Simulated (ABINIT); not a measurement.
# LiF (Griceite): shift of the fundamental gap against temperature, fitted and tested on a withheld row

System: LiF (Griceite), 1 Li and 1 F in the cell, space group Fm-3m. Cell as run: a = 2.848, b = 2.848, c = 2.848 Å, angles 60.0, 60.0, 60.0°, 2 atoms. From the study “Zero-point renormalisation of the gap of LiF (Griceite) by perturbation theory”.

Method: DFT LDA, scalar-relativistic, plane waves, PseudoDojo norm-conserving pseudopotentials (ABINIT 10.8.3). Settings shared by all rows: cutoff 42 Ha, 32×32×32 k-mesh, fixed occupations, 4×4×4 q-mesh, fine mesh 32×32×32, 15 bands, sternheimer 1, zcut 0.01 eV, froehlich correction on. The Fröhlich pole makes the plain sum converge as a + b/N at large N. The last two meshes, N = 16 and 24, extrapolate to a = -1255 meV, against -1243 meV with the analytic term on the densest mesh; coarser meshes do not yet follow the law.

Non-adiabatic Allen-Heine-Cardona theory, fixed cell.

The table, with one value held back:

| temperature (K) | shift of the fundamental gap (meV) |
| --- | --- |
| 0 | -1243 |
| 100 | ? |
| 200 | -1327 |
| 300 | -1454 |
| 400 | -1616 |
| 500 | -1798 |
| 600 | -1990 |
| 700 | -2190 |
| 800 | -2394 |

Q: What shift of the fundamental gap should the row at temperature = 100 K hold? Fit a suitable law to the other rows.

**Law.** In a one-oscillator model the gap shift follows the Bose–Einstein number n = 1/(exp(Θ/T) − 1). A scan over Θ on the fitted rows gives the least misfit at Θ = 590 K, and the rest is a straight line in n. In symbols, ΔE = c0 + c1 n, with shift of the fundamental gap in meV.

**Fit.** Least squares on 8 rows: the means are 0.403555 for n and -1751.5 for the value; the sums about the means are Sxx = 0.780469 and Sxy = -971.628. So c1 = Sxy/Sxx = -1244.93 and c0 = -1751.5 − c1 × 0.403555 = -1249.1.

| temperature (K) | n | computed | fit | computed − fit |
| --- | --- | --- | --- | --- |
| 0 | 0 | -1243 | -1249.1 | 6.1 |
| 200 | 0.05523 | -1327 | -1317.9 | -9.1 |
| 300 | 0.16269 | -1454 | -1451.6 | -2.4 |
| 400 | 0.29664 | -1616 | -1618.4 | 2.4 |
| 500 | 0.44358 | -1798 | -1801.3 | 3.3 |
| 600 | 0.5976 | -1990 | -1993.1 | 3.1 |
| 700 | 0.75586 | -2190 | -2190.1 | 0.1 |
| 800 | 0.91684 | -2394 | -2390.5 | -3.5 |

An adiabatic single oscillator would have c0 = c1/2 = -622 meV; the fit has c0 = -1250 meV. The two need not agree: several modes take part, and in a polar crystal a non-adiabatic part adds to the shift at all temperatures.

**Prediction.** At temperature = 100 K, n = 0.002747, so the law predicts -1252.5 meV. The computed value is -1257 meV, 4.5 below the prediction (0.4 % of it). The row lies between fitted rows, so this is an interpolation. The miss is about equal to the rms residual of the fit, 4.5.

Wall times in the study that this comes from, which may hold more runs than are used here (ABINIT, LDA, LiF, 2 atoms, cutoff 42 Ha, q-mesh 4×4×4), all on 4 MPI ranks of Intel Xeon at 2.80GHz (Skylake/Cascade Lake), shared host:

| run | k-mesh | dense mesh | wall time |
| --- | --- | --- | --- |
| phonons and first-order potentials by linear response | 8×8×8 | – | 20 min |
| electron-phonon self-energy | 32×32×32 | 32×32×32 | 5.7 min |

Each time is that of one step. Some steps read the files of earlier runs, which need not all be listed here.

[Hosts, paths, dates, database ids (printed as entryN), source tags and the programs' standing remarks are cut or masked in the printed files.]
